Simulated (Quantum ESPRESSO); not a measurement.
# CrTe: magnetism against volume

Wanted: the trend of the moments of CrTe with volume.

Method: PBE with U = 3.5 eV on Cr d (ortho-atomic projectors); plane waves with GBRV 1.5 PBE potentials, no spin-orbit coupling, in Quantum ESPRESSO 7.5.

Most raw output is cut from this account.

### 1. The structure

Symmetry: P6_3/mmc, No. 194, hexagonal system. The conventional cell has a = 3.981 Å, b = 3.981 Å, c = 6.211 Å, α = 90.00°, β = 90.00°, γ = 120.00°. Nearest to Cr lie 6 Te at 2.77 Å and 2 Cr at 3.11 Å. Nearest to Te lie 6 Cr at 2.77 Å. Farther neighbours and most contacts between anions are not listed.

The cell comes from the Crystallography Open Database.

### 2. Volume 0.92, ferro ++

All lengths scale alike; the factor is that of the volume. Atoms keep their fractional places. Seeded atoms are those given a starting moment.

pw.in

```
&CONTROL
  calculation = 'scf'
  prefix = 'pwscf'
  outdir = './tmp'
  pseudo_dir = './pseudo'
  disk_io = 'nowf'
  tprnfor = .true.
  tstress = .true.
/
&SYSTEM
  ibrav = 0
  celldm(1) = 8
  nat = 4
  ntyp = 2
  ecutwfc = 40
  ecutrho = 280
  nbnd = 31
  occupations = 'smearing'
  smearing = 'fd'
  degauss = 0.00367493
  nspin = 2
  starting_magnetization(1) = 0.2143
  starting_magnetization(2) = 0
/
&ELECTRONS
  conv_thr = 8d-09
  electron_maxstep = 150
  mixing_beta = 0.3
/
ATOMIC_SPECIES
Cr     51.9961 cr_pbe_v1.5.uspp.F.UPF
Te    127.6000 te_pbe_v1.uspp.F.UPF
CELL_PARAMETERS alat
   0.9145981812437    0.0000000000000    0.0000000000000
  -0.4572990906219    0.7920652592182    0.0000000000000
   0.0000000000000    0.0000000000000    1.4269201968614
ATOMIC_POSITIONS crystal
Cr      0.0000000000    0.0000000000    0.0000000000
Cr      0.0000000000    0.0000000000    0.5000000000
Te      0.3333333333    0.6666666667    0.2500000000
Te      0.6666666667    0.3333333333    0.7500000000
K_POINTS automatic
6 6 6 0 0 0
HUBBARD {ortho-atomic}
U Cr-3d 3.5000
```

Started as:

```
OMP_NUM_THREADS=1 mpirun -n 2 pw.x -nk 2 -in pw.in > pw.out
```

It took 1.9 min on 2 MPI ranks of Intel Xeon at 2.50GHz (Skylake/Cascade Lake), shared host; peak memory 0.43 GiB; 3.5 min of CPU time.

Spin moment in the atom's sphere by atom:

```csv
atom,spin moment in the atom's sphere (μB)
Cr1,3.79
Cr2,3.79
Te3,-0.15
Te4,-0.15
```

Read from the output:

```
smearing term TS       : 0.01375 eV
pressure               : 24.01 GPa
magnetization          : 7.981 μB
absolute magnetization : 8.788 μB
final state            : ferromagnetic
```

### 3. Volume 0.92, antiferro +-

pw.in: that of step 2 with these lines changed.

```diff
@@ -13,6 +13,6 @@
   nat = 4
-  ntyp = 2
+  ntyp = 3
   ecutwfc = 40
   ecutrho = 280
-  nbnd = 31
+  nbnd = 28
   occupations = 'smearing'
@@ -22,3 +22,4 @@
   starting_magnetization(1) = 0.2143
-  starting_magnetization(2) = 0
+  starting_magnetization(2) = -0.2143
+  starting_magnetization(3) = 0
 /
@@ -30,3 +31,4 @@
 ATOMIC_SPECIES
-Cr     51.9961 cr_pbe_v1.5.uspp.F.UPF
+Cr1    51.9961 cr_pbe_v1.5.uspp.F.UPF
+Cr2    51.9961 cr_pbe_v1.5.uspp.F.UPF
 Te    127.6000 te_pbe_v1.uspp.F.UPF
@@ -37,4 +39,4 @@
 ATOMIC_POSITIONS crystal
-Cr      0.0000000000    0.0000000000    0.0000000000
-Cr      0.0000000000    0.0000000000    0.5000000000
+Cr1     0.0000000000    0.0000000000    0.0000000000
+Cr2     0.0000000000    0.0000000000    0.5000000000
 Te      0.3333333333    0.6666666667    0.2500000000
@@ -44,2 +46,3 @@
 HUBBARD {ortho-atomic}
-U Cr-3d 3.5000
+U Cr1-3d 3.5000
+U Cr2-3d 3.5000
```

Run time: 2.6 min. Hardware: 2 MPI ranks; peak memory 0.44 GiB.

Spin moment in the atom's sphere by atom:

```csv
atom,spin moment in the atom's sphere (μB)
Cr1,3.68
Cr2,-3.68
Te3,0.00
Te4,0.00
```

Numbers from this step:

- smearing term TS: 0.02572 eV
- pressure: 21.00 GPa
- magnetization: 0 μB
- absolute magnetization: 8.281 μB
- final state: antiferromagnetic

### 4. Volume 0.92, no spin polarisation

pw.in

```
&CONTROL
  calculation = 'scf'
  prefix = 'pwscf'
  outdir = './tmp'
  pseudo_dir = './pseudo'
  disk_io = 'nowf'
  tprnfor = .true.
  tstress = .true.
/
&SYSTEM
  ibrav = 0
  celldm(1) = 8
  nat = 4
  ntyp = 2
  ecutwfc = 40
  ecutrho = 280
  nbnd = 28
  occupations = 'smearing'
  smearing = 'fd'
  degauss = 0.00367493
/
&ELECTRONS
  conv_thr = 8d-09
  electron_maxstep = 150
  mixing_beta = 0.3
/
ATOMIC_SPECIES
Cr     51.9961 cr_pbe_v1.5.uspp.F.UPF
Te    127.6000 te_pbe_v1.uspp.F.UPF
CELL_PARAMETERS alat
   0.9145981812437    0.0000000000000    0.0000000000000
  -0.4572990906219    0.7920652592182    0.0000000000000
   0.0000000000000    0.0000000000000    1.4269201968614
ATOMIC_POSITIONS crystal
Cr      0.0000000000    0.0000000000    0.0000000000
Cr      0.0000000000    0.0000000000    0.5000000000
Te      0.3333333333    0.6666666667    0.2500000000
Te      0.6666666667    0.3333333333    0.7500000000
K_POINTS automatic
6 6 6 0 0 0
HUBBARD {ortho-atomic}
U Cr-3d 3.5000
```

It took 1.9 min on 2 MPI ranks; peak memory 0.37 GiB; 3.7 min of CPU time.

This step gave:

```yaml
smearing_term_ts: 0.004238 eV
pressure: 8.920 GPa
final_state: non-magnetic (no spin polarisation)
```

### 5. Volume 1.08, ferro ++

pw.in: that of step 4 with these lines changed.

```diff
@@ -16,3 +16,3 @@
   ecutrho = 280
-  nbnd = 28
+  nbnd = 31
   occupations = 'smearing'
@@ -20,2 +20,5 @@
   degauss = 0.00367493
+  nspin = 2
+  starting_magnetization(1) = 0.2143
+  starting_magnetization(2) = 0
 /
@@ -30,5 +33,5 @@
 CELL_PARAMETERS alat
-   0.9145981812437    0.0000000000000    0.0000000000000
-  -0.4572990906219    0.7920652592182    0.0000000000000
-   0.0000000000000    0.0000000000000    1.4269201968614
+   0.9648111403126    0.0000000000000    0.0000000000000
+  -0.4824055701575    0.8355509573730    0.0000000000000
+   0.0000000000000    0.0000000000000    1.5052604854279
 ATOMIC_POSITIONS crystal
```

It took 2 min on 2 MPI ranks; peak memory 0.42 GiB.

Numbers from this step:

- smearing term TS: 0.01405 eV
- pressure: 5.761 GPa
- magnetization: 8 μB
- absolute magnetization: 9.21 μB
- final state: ferromagnetic
- largest moment: 3.956 μB

### 6. All points

The runs not shown differ from these in the moved quantity alone.

States, by row:

```csv
volume,ferro ++,antiferro +-,no spin polarisation
0.92,ferromagnetic,antiferromagnetic,non-magnetic
0.96,ferromagnetic,antiferromagnetic,non-magnetic
1,ferromagnetic,antiferromagnetic,non-magnetic
1.04,ferromagnetic,antiferromagnetic,non-magnetic
1.08,ferromagnetic,antiferromagnetic,non-magnetic
```

Largest site moment against volume:

```csv
volume (factor),ferro ++ (μB),antiferro +- (μB)
0.9200,3.79,3.68
0.9600,3.84,3.75
1.0000,3.88,3.81
1.0400,3.92,3.87
1.0800,3.96,3.92
```

Energy less that of the parallel start against volume; values in meV a seeded atom:

```csv
volume (factor),antiferro +-,no spin polarisation
0.9200,185,2492
0.9600,212,2641
1.0000,232,2768
1.0400,244,3775
1.0800,252,3917
```

Table of energy over the lowest by volume; values in meV an atom:

```csv
volume (factor),ferro ++,antiferro +-,no spin polarisation
0.9200,293,385,1539
0.9600,181,287,1501
1.0000,98.2,214,1482
1.0400,39.3,161,1927
1.0800,0,126,1959
```

### 7. Summary of results

* moment, parallel start: 3.79 to 3.96 μB
* states met from these starts: antiferromagnetic and ferromagnetic

**Reading.** The moment of the parallel start goes from 3.79 μB at 0.92 to 3.96 μB at 1.08. The net moment of the cell goes from 7.98 to 8 μB. The radius of the spheres follows the nearest distance, so part of the change of the site moments is the spheres'. The energy against the spinless run jumps between two points, so runs change to another solution there. The largest moment of the start antiferro +- lies between 3.68 and 3.92 μB. The start antiferro +- lies over the parallel one at every finished point, by 185 to 252 meV a seeded atom. Degenerate orbitals of a corrected shell are partly filled. Whether a state of lower symmetry lies under this one was not tested; under a U it often does.

[Logs and program files are shortened in this print: banners, set-up blocks, solver, clock and traceback lines can be left out without a mark of their own.]

[Logs are printed without paths, hosts, clocks, repeated set-up lines and the standing remarks that a program may print on its own settings, such as how far it seeks lower states.]

[Hosts, paths, dates, database ids (printed as entryN), source tags and the programs' standing remarks are cut or masked in the printed files.]

[Where a cell is said to come from a database of computed structures, the database is the Materials Project.]
